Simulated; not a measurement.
## N_S (+1) in a 54-atom cell of ZnS (F-43m)

Wanted: the geometry of N_S at charge +1 in ZnS (F-43m), and the states that it brings. We take a cell of 54 host atoms with 1 S taken out and 1 N put in.

Calculated with an electronic-structure code; plane-wave PAW DFT, r2SCAN; relaxation and single points of a defect supercell at fixed charge in a uniform background.

## (1) Starting point

The cell holds 54 atoms: 27 Zn, 26 S and 1 N. Its edges and angles: a = 11.435 Å, b = 11.435 Å, c = 11.435 Å, α = 60.0°, β = 60.0°, γ = 60.0°. It derives from ZnS (space group F-43m). Nearest the centre at fractional (0.250, 0.583, 0.583): N10 at 0.00 Å, Zn35 at 2.33 Å, Zn17 at 2.33 Å, Zn29 at 2.33 Å, Zn33 at 2.33 Å, S16 at 3.81 Å, S12 at 3.81 Å, S52 at 3.81 Å. The cell carries charge +1.

Screening for the image-charge correction: ε∞ = 6.09, ε0 = 9.21, computed on the host (DFPT, PBEsol, on the r2SCAN cell), and a cell off the functional's own equilibrium shifts the ionic part.

The cell's shortest repeat is 11.4 Å.

The run is spin-polarised, with the moment locked to 2 μB.

## (2) Relaxation, r2SCAN

Random displacements of about 0.05 Å break the site symmetry at the start, so that the relaxation can reach a distorted minimum if there is one. Forces are taken at one point at (¼, ¼, ¼). The cell holds 1 electron fewer than the neutral one, with a uniform background that keeps it neutral on the whole. The moment is locked at 2 μB to get this spin state; other moments, where tried, are runs of their own.

Input file qp1_M2.relax/input.yaml:

```yaml
crystal:
  lattice:
    - [0.0, 8.08548368, 8.08548368]
    - [8.08548368, 0.0, 8.08548368]
    - [8.08548368, 8.08548368, 0.0]
  atoms:
    - { symbol: Zn, position: [0.0, 0.0, 0.0] }
    - { symbol: S, position: [0.25, 0.25, 0.25] }
    - { symbol: Zn, position: [0.0, 0.0, 0.33333333] }
    - { symbol: S, position: [0.25, 0.25, 0.58333333] }
    - { symbol: Zn, position: [0.0, 0.0, 0.66666667] }
    - { symbol: S, position: [0.25, 0.25, 0.91666667] }
    - { symbol: Zn, position: [0.0, 0.33333333, 0.0] }
    - { symbol: S, position: [0.25, 0.58333333, 0.25] }
    - { symbol: Zn, position: [0.0, 0.33333333, 0.33333333] }
    - { symbol: "N", position: [0.25, 0.58333333, 0.58333333] }
    - { symbol: Zn, position: [0.0, 0.33333333, 0.66666667] }
    - { symbol: S, position: [0.25, 0.58333333, 0.91666667] }
    - { symbol: Zn, position: [0.0, 0.66666667, 0.0] }
    - { symbol: S, position: [0.25, 0.91666667, 0.25] }
    - { symbol: Zn, position: [0.0, 0.66666667, 0.33333333] }
    - { symbol: S, position: [0.25, 0.91666667, 0.58333333] }
    - { symbol: Zn, position: [0.0, 0.66666667, 0.66666667] }
    - { symbol: S, position: [0.25, 0.91666667, 0.91666667] }
    - { symbol: Zn, position: [0.33333333, 0.0, 0.0] }
    - { symbol: S, position: [0.58333333, 0.25, 0.25] }
    - { symbol: Zn, position: [0.33333333, 0.0, 0.33333333] }
    - { symbol: S, position: [0.58333333, 0.25, 0.58333333] }
    - { symbol: Zn, position: [0.33333333, 0.0, 0.66666667] }
    - { symbol: S, position: [0.58333333, 0.25, 0.91666667] }
    - { symbol: Zn, position: [0.33333333, 0.33333333, 0.0] }
    - { symbol: S, position: [0.58333333, 0.58333333, 0.25] }
    - { symbol: Zn, position: [0.33333333, 0.33333333, 0.33333333] }
    - { symbol: S, position: [0.58333333, 0.58333333, 0.58333333] }
    - { symbol: Zn, position: [0.33333333, 0.33333333, 0.66666667] }
    - { symbol: S, position: [0.58333333, 0.58333333, 0.91666667] }
    - { symbol: Zn, position: [0.33333333, 0.66666667, 0.0] }
    - { symbol: S, position: [0.58333333, 0.91666667, 0.25] }
    - { symbol: Zn, position: [0.33333333, 0.66666667, 0.33333333] }
    - { symbol: S, position: [0.58333333, 0.91666667, 0.58333333] }
    - { symbol: Zn, position: [0.33333333, 0.66666667, 0.66666667] }
    - { symbol: S, position: [0.58333333, 0.91666667, 0.91666667] }
    - { symbol: Zn, position: [0.66666667, 0.0, 0.0] }
    - { symbol: S, position: [0.91666667, 0.25, 0.25] }
    - { symbol: Zn, position: [0.66666667, 0.0, 0.33333333] }
    - { symbol: S, position: [0.91666667, 0.25, 0.58333333] }
    - { symbol: Zn, position: [0.66666667, 0.0, 0.66666667] }
    - { symbol: S, position: [0.91666667, 0.25, 0.91666667] }
    - { symbol: Zn, position: [0.66666667, 0.33333333, 0.0] }
    - { symbol: S, position: [0.91666667, 0.58333333, 0.25] }
    - { symbol: Zn, position: [0.66666667, 0.33333333, 0.33333333] }
    - { symbol: S, position: [0.91666667, 0.58333333, 0.58333333] }
    - { symbol: Zn, position: [0.66666667, 0.33333333, 0.66666667] }
    - { symbol: S, position: [0.91666667, 0.58333333, 0.91666667] }
    - { symbol: Zn, position: [0.66666667, 0.66666667, 0.0] }
    - { symbol: S, position: [0.91666667, 0.91666667, 0.25] }
    - { symbol: Zn, position: [0.66666667, 0.66666667, 0.33333333] }
    - { symbol: S, position: [0.91666667, 0.91666667, 0.58333333] }
    - { symbol: Zn, position: [0.66666667, 0.66666667, 0.66666667] }
    - { symbol: S, position: [0.91666667, 0.91666667, 0.91666667] }
  host:
    repeats: [3, 3, 3]
    atoms:
      - { symbol: Zn, position: [0.0, 0.0, 0.0] }
      - { symbol: S, position: [0.75, 0.75, 0.75] }
total_charge: 1
basis:
  ecutwfc: 500
  xc_grid: 2
hamiltonian:
  xc: r2scan
  pseudopotentials: { kind: paw, paw: { folder: soft_1 } }
kpoints:
  mp_grid: { grid: [1, 1, 1], shift: [0.25, 0.25, 0.25] }
magnetization:
  spin_polarized: true
  initial_magnetization: 2
  spin_locking: { lock_magnetization: hard }
scf:
  occupations: { method: fixed }
  max_iter: 60
output:
  forces: true
  charged_corrections:
    epsilon: 6.09
    static_epsilon: 9.21
    defect_position: [0.25, 0.583333, 0.583333]
relax:
  f_tol: 0.02
  max_steps: 80
  random_displacement: { amplitude: 0.05, seed: 1387 }
checkpoint:
  write: "../qp1_M2.relax.run"
  compress: false
  write_wavefunctions: true
  write_every: 100000
```

The run is started by

```console
$ dft run input.yaml --threads 4 --pin off --max-ram 15073MiB --backend cpu --events-out ev --progress --plain --runs-dir out
```

Numbers of over 12 decimals in the logs are rounded to 6 here.

The log of the run:

```text
[... repeated set-up lines and file paths are left out, and long positions are rounded to six places ...]
Warning: This run holds its total moment fixed (magnetization.spin_locking.lock_magnetization: hard) and mixes its density by anderson or broyden (scf.mixing.algorithm, typed or taken by auto). [...]
Engine: dft, aarch64-unknown-linux-gnu
Pseudopotentials: kind: paw
Pseudopotential: Zn, paw, valence charge 12, recommended cutoff 500 eV (meta_gga), soft_1/Zn.paw
Pseudopotential: S, paw, valence charge 6, recommended cutoff 500 eV (meta_gga), soft_1/S.paw
Pseudopotential: N, paw, valence charge 5, recommended cutoff 500 eV (meta_gga), soft_1/N.paw
Functional definition: r2SCAN
  parameter k0 = 0.174
  parameter k1 = 0.065
  parameter a1 = 4.9479
  exchange = r2scan_x(k0 = k0, k1 = k1, a1 = a1)
  correlation = r2scan_c
Crystal: 54 atoms, lattice volume = 1057.178 Å³
Basis set: ecut = 500 eV, 26813 PW (Γ), exchange–correlation on 180×180×180 points (8 copies of the dense FFT grid, shifted against one another)
Bands: 297, of which v1, the nominal top of the filled ones, is band 242 counted from 1 (241 counted from 0)
Symmetry: 1 space group operations
k-points: 1
Non-local potential: Zn, projectors of the file, l = 0: 2, l = 1: 2, l = 2: 3, l = 3: 1
Non-local potential: S, projectors of the file, l = 0: 2, l = 1: 2, l = 2: 1
Non-local potential: N, projectors of the file, l = 0: 2, l = 1: 2, l = 2: 1
PAW form: soft (Blöchl's): semilocal exchange-correlation on the pseudo side does not see the compensation charge
PAW frozen core: Zn, regenerated for the run's functional (the file was generated under x = pbe(κ = 0.804, μ = 0.219515), c = pbe(β = 0.066725))
PAW frozen core: S, regenerated for the run's functional (the file was generated under x = pbe(κ = 0.804, μ = 0.219515), c = pbe(β = 0.066725))
PAW frozen core: N, regenerated for the run's functional (the file was generated under x = pbe(κ = 0.804, μ = 0.219515), c = pbe(β = 0.066725))
PAW one-centre angular grid: Zn, 590 points (default); XC on 160 Gauss nodes
PAW one-centre angular grid: S, 302 points (default); XC on 160 Gauss nodes
PAW one-centre angular grid: N, 302 points (default); XC on 160 Gauss nodes
Initial density: superposition of atomic densities (chi_scale 0.1, normalization cell, long waves kept (reshape's long-wave potential 0.11 eV rms))
Starting moments: Σ|m| = 2 μB on 54 of 54 sites
Initial wavefunctions: pseudopotential atomic-orbital guess
Functional: x = r2scan, c = r2scan; τ floored in thin density (d = 2e-4 eV/Å³)
SCF iter   1: F=—  HF=-113782.825685 eV  |F-HF|=—  |Δ(HF+E_count)|=         —  Δρ=3.61e-2 (↑2.93e-2 ↓3.61e-2)  dr2=2.50e1  dr2_τ=1.79e-1  dr2_m=8.67e-1  M=2.000 μB ∫|m|=2.091 μB  β_m=1.20  ethr=3.10e-3  ⟨swp⟩=5.0  Hψ=2166  notcnv=0  defer=100
preconditioner: auto → Resta (q_TF=auto, 2.395 Å⁻¹)  ε∞=5.4  [insulator: Δε(μ)=0.209 eV  Ē_g=11.950 eV  n_scr=258 (ndim 8)  ℏωp=25.1 eV  f_vac=0.000  ε∞_Penn≈5.4]
spin=Collinear: Resta preconditioning applied to the charge; magnetization (m = ρ↑ − ρ↓) channel mixes plain (no charge-response kernel on spin).
SCF iter   2: F=—  HF=-113780.173138 eV  |F-HF|=—  |Δ(HF+E_count)|=    2.65e0  Δρ=1.76e-2 (↑1.76e-2 ↓1.73e-2)  dr2=9.25e0  dr2_τ=2.43e-2  dr2_m=3.08e-2  M=2.000 μB ∫|m|=2.227 μB  β_m=1.20  ethr=3.10e-3  ⟨swp⟩=2.0  Hψ=1112  notcnv=0  defer=104  κ⁻¹=1.0e0(r=1)
SCF iter   3: F=—  HF=-113779.732237 eV  |F-HF|=—  |Δ(HF+E_count)|=   4.41e-1  Δρ=7.29e-3 (↑6.70e-3 ↓7.29e-3)  dr2=1.83e0  dr2_τ=1.58e-2  dr2_m=2.98e-2  M=2.000 μB ∫|m|=2.293 μB  β_m=1.20  ethr=1.91e-3  ⟨swp⟩=2.0  Hψ=1110  notcnv=0  defer=106  κ⁻¹=6.8e-2(r=2)
SCF iter   4: F=—  HF=-113779.771965 eV  |F-HF|=—  |Δ(HF+E_count)|=   3.97e-2  Δρ=4.59e-3 (↑4.03e-3 ↓4.59e-3)  dr2=7.70e-1  dr2_τ=3.23e-3  dr2_m=1.10e-2  M=2.000 μB ∫|m|=2.336 μB  β_m=1.20  ethr=3.77e-4  ⟨swp⟩=3.0  Hψ=956  notcnv=0  defer=106  κ⁻¹=2.0e-2(r=3)
SCF iter   5: F=—  HF=-113779.864427 eV  |F-HF|=—  |Δ(HF+E_count)|=   9.25e-2  Δρ=2.53e-3 (↑2.34e-3 ↓2.53e-3)  dr2=1.81e-1  dr2_τ=2.71e-3  dr2_m=1.19e-2  M=2.000 μB ∫|m|=2.337 μB  β_m=1.20  ethr=1.59e-4  ⟨swp⟩=3.0  Hψ=958  notcnv=0  defer=106  κ⁻¹=1.0e-2(r=4)
SCF iter   6: F=—  HF=-113779.897570 eV  |F-HF|=—  |Δ(HF+E_count)|=   3.31e-2  Δρ=1.81e-3 (↑1.63e-3 ↓1.81e-3)  dr2=9.29e-2  dr2_τ=7.85e-4  dr2_m=1.28e-3  M=2.000 μB ∫|m|=2.322 μB  β_m=1.20  ethr=3.75e-5  ⟨swp⟩=2.0  Hψ=1110  notcnv=0  defer=106  κ⁻¹=1.2e-3(r=5)
SCF iter   7: F=—  HF=-113779.922534 eV  |F-HF|=—  |Δ(HF+E_count)|=   2.50e-2  Δρ=1.63e-3 (↑6.79e-4 ↓1.63e-3)  dr2=8.68e-2  dr2_τ=6.90e-4  dr2_m=3.87e-3  M=2.000 μB ∫|m|=2.316 μB  β_m=1.20  ethr=1.92e-5  ⟨swp⟩=3.0  Hψ=958  notcnv=0  defer=106  κ⁻¹=5.4e-4(r=6)
SCF iter   8: F=—  HF=-113779.918524 eV  |F-HF|=—  |Δ(HF+E_count)|=   4.01e-3  Δρ=8.46e-4 (↑3.59e-4 ↓8.46e-4)  dr2=2.74e-2  dr2_τ=2.19e-4  dr2_m=8.71e-4  M=2.000 μB ∫|m|=2.312 μB  β_m=1.20  ethr=1.79e-5  ⟨swp⟩=2.5  Hψ=955  notcnv=0  defer=106  κ⁻¹=1.3e-4(r=7)
SCF iter   9: F=—  HF=-113779.916365 eV  |F-HF|=—  |Δ(HF+E_count)|=   2.16e-3  Δρ=2.16e-4 (↑2.16e-4 ↓2.02e-4)  dr2=1.20e-3  dr2_τ=8.32e-6  dr2_m=2.16e-5  M=2.000 μB ∫|m|=2.311 μB  β_m=1.20  ethr=5.65e-6  ⟨swp⟩=3.0  Hψ=957  notcnv=0  defer=106  κ⁻¹=2.9e-5(r=8)
SCF iter  10: F=—  HF=-113779.918315 eV  |F-HF|=—  |Δ(HF+E_count)|=   1.95e-3  Δρ=1.31e-4 (↑1.16e-4 ↓1.31e-4)  dr2=4.45e-4  dr2_τ=2.61e-6  dr2_m=4.63e-6  M=2.000 μB ∫|m|=2.312 μB  β_m=1.20  ethr=2.48e-7  ⟨swp⟩=2.0  Hψ=1054  notcnv=0  defer=106  κ⁻¹=1.5e-5(r=8)
SCF iter  11: F=—  HF=-113779.918762 eV  |F-HF|=—  |Δ(HF+E_count)|=   4.48e-4  Δρ=7.85e-5 (↑7.51e-5 ↓7.85e-5)  dr2=2.12e-4  dr2_τ=1.01e-6  dr2_m=1.19e-6  M=2.000 μB ∫|m|=2.313 μB  β_m=1.20  ethr=9.20e-8  ⟨swp⟩=2.0  Hψ=950  notcnv=0  defer=106  κ⁻¹=3.1e-5(r=8)
SCF iter  12: F=—  HF=-113779.918863 eV  |F-HF|=—  |Δ(HF+E_count)|=   1.01e-4  Δρ=4.27e-5 (↑2.69e-5 ↓4.27e-5)  dr2=7.56e-5  dr2_τ=6.41e-7  dr2_m=2.25e-6  M=2.000 μB ∫|m|=2.313 μB  β_m=1.20  ethr=4.38e-8  ⟨swp⟩=2.0  Hψ=945  notcnv=0  defer=106  κ⁻¹=9.0e-6(r=8)
SCF iter  13: F=-113779.918853 eV  HF=-113779.918853 eV  |F-HF|=1.22e-7  |Δ(HF+E_count)|=   1.00e-5  Δρ=1.52e-5 (↑1.34e-5 ↓1.52e-5)  dr2=7.58e-6  dr2_τ=4.93e-8  dr2_m=1.50e-7  M=2.000 μB ∫|m|=2.313 μB  ethr=2.07e-9  ⟨swp⟩=3.0  Hψ=2276  notcnv=0
SCF 1 converged in 13 iterations: F = -113779.918853 eV  dr2 = 7.58e-6
  greatest PAW one-centre occupation: 0.986 electrons in one spin orbital (limit 2), on the Zn atom at site 32 (counted from 0), in its partial waves of l = 2
[...]
SCF iter   5: F=—  HF=-113781.497852 eV  |F-HF|=—  |Δ(HF+E_count)|=   6.32e-4  Δρ=1.57e-5 (↑1.48e-5 ↓1.57e-5)  dr2=1.42e-5  dr2_τ=3.79e-8  dr2_m=5.39e-8  M=2.000 μB ∫|m|=2.299 μB  β_m=1.20  ethr=5.19e-9  ⟨swp⟩=2.0  Hψ=731  notcnv=0  defer=102  κ⁻¹=7.4e-4(r=4)
SCF iter   6: F=—  HF=-113781.497854 eV  |F-HF|=—  |Δ(HF+E_count)|=   1.85e-6  Δρ=9.23e-6 (↑7.10e-6 ↓9.23e-6)  dr2=3.84e-6  dr2_τ=2.96e-8  dr2_m=1.15e-7  M=2.000 μB ∫|m|=2.299 μB  β_m=1.20  ethr=2.93e-9  ⟨swp⟩=2.0  Hψ=976  notcnv=0  defer=102  κ⁻¹=3.8e-4(r=5)
SCF iter   7: F=—  HF=-113781.497854 eV  |F-HF|=—  |Δ(HF+E_count)|=   1.85e-7  Δρ=4.80e-6 (↑3.06e-6 ↓4.80e-6)  dr2=8.93e-7  dr2_τ=8.82e-9  dr2_m=3.97e-8  M=2.000 μB ∫|m|=2.299 μB  β_m=1.20  ethr=7.94e-10  ⟨swp⟩=2.0  Hψ=976  notcnv=0  defer=102  κ⁻¹=1.9e-4(r=6)
SCF iter   8: F=—  HF=-113781.497854 eV  |F-HF|=—  |Δ(HF+E_count)|=   6.07e-8  Δρ=1.85e-6 (↑1.85e-6 ↓1.84e-6)  dr2=1.63e-7  dr2_τ=5.32e-10  dr2_m=8.94e-10  M=2.000 μB ∫|m|=2.299 μB  β_m=1.20  ethr=1.84e-10  ⟨swp⟩=2.0  Hψ=976  notcnv=0  defer=102  κ⁻¹=2.5e-5(r=7)
SCF iter   9: F=—  HF=-113781.497854 eV  |F-HF|=—  |Δ(HF+E_count)|=   7.61e-8  Δρ=1.09e-6 (↑1.07e-6 ↓1.09e-6)  dr2=4.28e-8  dr2_τ=2.54e-10  dr2_m=6.69e-10  M=2.000 μB ∫|m|=2.299 μB  β_m=1.20  ethr=2.07e-11  ⟨swp⟩=4.0  Hψ=1764  notcnv=0  κ⁻¹=8.3e-6(r=8)
SCF iter  10: F=-113781.497854 eV  HF=-113781.497854 eV  |F-HF|=7.04e-9  |Δ(HF+E_count)|=   3.58e-8  Δρ=5.73e-7 (↑5.73e-7 ↓5.66e-7)  dr2=1.41e-8  dr2_τ=5.80e-11  dr2_m=5.13e-11  M=2.000 μB ∫|m|=2.299 μB  ethr=8.84e-12  ⟨swp⟩=3.0  Hψ=1570  notcnv=0
SCF 9 converged in 10 iterations: F = -113781.497854 eV  dr2 = 1.41e-8
relax step   9: F+E_penalty+E_count = -113781.49785429 eV  Δ(F+E_penalty+E_count) = -1.351e-3 eV  max|allowed force component| = 1.043e-2 eV/Å  Δτ_max = 0.0161 Å  (10 SCF iters, accepted)
NSCF: frozen V_eff on 1 k-points
the band table was solved once a step of the walk had ended and its energy, with any forces and stress, was formed, with the checks that follow a solve (2620 applications of the Hamiltonian). They found nothing against the state; [...]
iter 1 solved again at ethr=2.91e-12 eV; its pass at ethr=3.10e-3 eV (dr2=1.41e-8 eV) is discarded
SCF iter   1: F=—  HF=-113781.497854 eV  |F-HF|=—  |Δ(HF+E_count)|=         —  Δρ=5.73e-7 (↑5.73e-7 ↓5.66e-7)  dr2=1.41e-8  dr2_τ=5.80e-11  dr2_m=5.13e-11  M=2.000 μB ∫|m|=2.299 μB  β_m=1.20  ethr=2.91e-12  ⟨swp⟩=2.5  Hψ=2135  notcnv=0
SCF iter   2: F=-113781.497854 eV  HF=-113781.497854 eV  |F-HF|=4.98e-9  |Δ(HF+E_count)|=   3.86e-9  Δρ=4.47e-7 (↑4.47e-7 ↓4.43e-7)  dr2=8.57e-9  dr2_τ=2.93e-11  dr2_m=5.00e-12  M=2.000 μB ∫|m|=2.299 μB  ethr=2.90e-12  ⟨swp⟩=2.0  Hψ=1086  notcnv=0
SCF 10 converged in 2 iterations: F = -113781.497854 eV  dr2 = 8.57e-9
NSCF: frozen V_eff on 1 k-points
the band table was solved once a step of the walk had ended and its energy, with any forces and stress, was formed, with the checks that follow a solve (1804 applications of the Hamiltonian). They found nothing against the state; [...]
SCF converged after 2 iterations
Stability not checked: this state was not tested for a lower state beside it, because the mixer in use, unlike msr1, does not test its closes by its own steps (another_mixer; see scf.mixing.algorithm and scf.lower_state_search)
Magnetization: 2.0000 μB (243.0000 up, 241.0000 down)
Absolute magnetization: 2.3118 μB (∫|ρ↑−ρ↓|, with the PAW one-centre terms)
Spin contamination: 0.0030 ħ² per cell (⟨S²⟩ above its minimum at these occupations)
Per-site moments (μB) at R_I (Å): [(0.00592684, 0.958969), (0.044809, 0.962275), (0.00843085, 0.962211), [... 51 left out ...]
Free energy (F): -113781.497854 eV
Harris-Foulkes:  -113781.497854 eV  (|F-HF|=4.98e-9)
Internal energy: -113781.497854 eV  (E = F + TS)
E sigma→0 (E₀):  -113781.497854 eV
Fermi energy:    5.376804 (↑ 5.376804, ↓ 5.103717) eV
--- Per-component energies (eV) ---
  E_band       = -95.223964
  E_kinetic    = 6795.309221
  E_local      = -61646.305788  (includes V_loc(G=0)·N_el)
  E_nonlocal   = 23233.367987
  E_hartree    = 23577.497696
  E_xc         = -4113.417024
  E_vxc        = -3761.578469  (∫ρ·V_xc dr)
  E_paw        = -67907.188456  (= ΣΔE_a)
  E_vpaw       = -12054.477609  (= ΣTr[D̂ρ^β])
  E_aug_tail   = 0.001868  (compensation charges beyond the density's cutoff)
  E_vtau       = 183.464191  (kinetic-family band-sum trace: ∫τ·v_τ [+ j·A + Jᵃ·Aᵃ] dr)
  E_ewald      = -33712.949203
  E_core_change = -7.814155  (= ΣΔE_core)
  E_smearing   = -0.000000  (= −TS)
  E_closure    = -0.000000  (closes the sum)
  E_deformation_potential = 11.800232  (in the stress; not in F)
  Σ components = -113781.497854   (vs F -113781.497854, Δ=0.00e0)
--- Forces (eV/Å), atoms counted from 1 ---
  atom   1  Zn     0.00022261     0.00103261     0.00082724
  atom   2  S      0.00478006     0.00915878    -0.00460191
  [... 7 atoms left out ...]
  atom  10  N      0.00119580    -0.00685234    -0.00742583
  [... 1 atom left out ...]
  atom  12  S     -0.00351836    -0.00623137     0.00022682
  [... 3 atoms left out ...]
  atom  16  S      0.00769920    -0.00152747     0.00181865
  atom  17  Zn    -0.01043040     0.00682541     0.00805673
  [... 10 atoms left out ...]
  atom  28  S     -0.00174323     0.00767021     0.00331853
  atom  29  Zn     0.00479644    -0.00857112     0.00665474
  [... 3 atoms left out ...]
  atom  33  Zn     0.00757321     0.00638333    -0.00975888
  [... 1 atom left out ...]
  atom  35  Zn    -0.00226118    -0.00238704    -0.00320070
  [... 12 atoms left out ...]
  atom  48  S     -0.00313690     0.00472755     0.00416680
  [... 3 atoms left out ...]
  atom  52  S     -0.00216108    -0.00100040    -0.00026756
  [... 2 atoms left out ...]
  max |Σ_I F_I| component: 5.88e-4 eV/Å
--- Charged-cell corrections in eV (Makov–Payne, q = +1.000 e, ε = 9.210) ---
  F (periodic)     = -113781.497854  (uncorrected; the corrections below are reported, never added to it)
  E_corr1          = +0.221642  (monopole, q²α_M/2εL)
  F Makov-Payne    = -113781.276212  (F + E_corr1; no measured alignment; for a localised charge, not one spread in a band: unchecked)
  no potential alignment in this run, which stands beside a crystal: run the host's input off dft write-host-input, and read the two finished runs by dft place-levels (neither reads a slab, a wire or a sheet, whose cell leaves a vacuum)
--- Band table (eV) ---
  k-point 0 ↑: bands = ["-8.6617", "-8.1225", "-7.7754", "-7.5935", [... 289 left out ...] "12.6095", "12.8432", "12.8487", "12.8494"]
  k-point 0 ↓: bands = ["-8.3534", "-8.0343", "-7.7036", "-7.5266", [... 289 left out ...] "12.6298", "12.8631", "12.8657", "12.8664"]
--- Relaxed structure (9 steps of the walk, 9 accepted, 0 SCFs on fresh bases) ---
  F+E_penalty+E_count = -113781.49785429 eV   max|allowed force component| = 1.043e-2 eV/Å
  atoms:
    - { symbol: Zn, position: [-0.000155, 0.000228, -0.000381] }
    - { symbol: S, position: [0.250651, 0.250517, 0.249809] }
    [... 7 atoms left out ...]
    - { symbol: N, position: [0.250835, 0.584056, 0.583585] }
    [... 1 atom left out ...]
    - { symbol: S, position: [0.251703, 0.584936, 0.911544] }
    [... 3 atoms left out ...]
    - { symbol: S, position: [0.251727, 0.911905, 0.584413] }
    - { symbol: Zn, position: [0.038181, 0.653598, 0.653145] }
    [... 10 atoms left out ...]
    - { symbol: S, position: [0.578609, 0.585015, 0.584408] }
    - { symbol: Zn, position: [0.320303, 0.371482, 0.653194] }
    [... 3 atoms left out ...]
    - { symbol: Zn, position: [0.320338, 0.653611, 0.370981] }
    [... 1 atom left out ...]
    - { symbol: Zn, position: [0.320820, 0.654082, 0.653618] }
    [... 12 atoms left out ...]
    - { symbol: S, position: [0.920642, 0.584741, 0.911229] }
    [... 3 atoms left out ...]
    - { symbol: S, position: [0.920719, 0.911722, 0.584250] }
    [... 2 atoms left out ...]
```

It took 10 min on 4 threads of Arm Neoverse V2, shared host; peak memory 4.9 GiB.

Relaxation path:

| step | energy less that of the first step (eV) | largest force component (eV/Å) |
| --- | --- | --- |
| 1 | 0.0000 | 0.9856 |
| 2 | -0.7652 | 0.8061 |
| 3 | -1.2856 | 0.5149 |
| 4 | -1.3777 | 0.3516 |
| 5 | -1.5233 | 0.3640 |
| 6 | -1.5397 | 0.5567 |
| 7 | -1.5776 | 0.0343 |
| 8 | -1.5777 | 0.0336 |
| 9 | -1.5790 | 0.0104 |

The atoms that moved most (Å, from the sites as typed, ahead of the random displacement, the mean shift of all atoms taken out):

| atom | dx | dy | dz | length |
| --- | --- | --- | --- | --- |
| Zn35 | -0.208 | -0.208 | -0.208 | 0.360 |
| Zn33 | 0.198 | 0.198 | -0.216 | 0.354 |
| Zn29 | 0.199 | -0.215 | 0.198 | 0.354 |
| Zn17 | -0.216 | 0.198 | 0.198 | 0.354 |
| S4 | 0.043 | 0.023 | 0.043 | 0.065 |
| S8 | 0.043 | 0.043 | 0.022 | 0.065 |
| S46 | 0.023 | 0.042 | 0.042 | 0.064 |
| S22 | 0.039 | -0.034 | -0.012 | 0.053 |

The largest force component ends at 0.0104 eV/Å, within the tolerance of 0.02 eV/Å. The energy fell by 1.58 eV, counted from the randomly displaced start.

Neighbours of N10 at the end:

| atom | distance (Å) |
| --- | --- |
| Zn35 | 1.961 |
| Zn29 | 1.985 |
| Zn33 | 1.985 |
| Zn17 | 1.986 |
| S28 | 3.758 |
| S16 | 3.759 |
| S22 | 3.760 |
| S26 | 3.760 |
| S12 | 3.760 |
| S14 | 3.760 |
| S6 | 3.761 |
| S52 | 3.761 |
| S48 | 3.761 |
| S8 | 3.761 |
| S4 | 3.761 |
| S46 | 3.762 |

(Part 1 of 2 ends here.)

[Logs are printed without paths, hosts, clocks, repeated set-up lines and the standing remarks that a program may print on its own settings, such as how far it seeks lower states.]

[Hosts, paths, dates, database ids (printed as entryN), source tags and the programs' standing remarks are cut or masked in the printed files.]

[A defect's name tells the site on which it was built; relaxed atoms can leave that site.]

[For some hosts the program warned that the k-mesh of the response run may be too coarse for force constants and the static dielectric constant; such warnings are not shown here.]
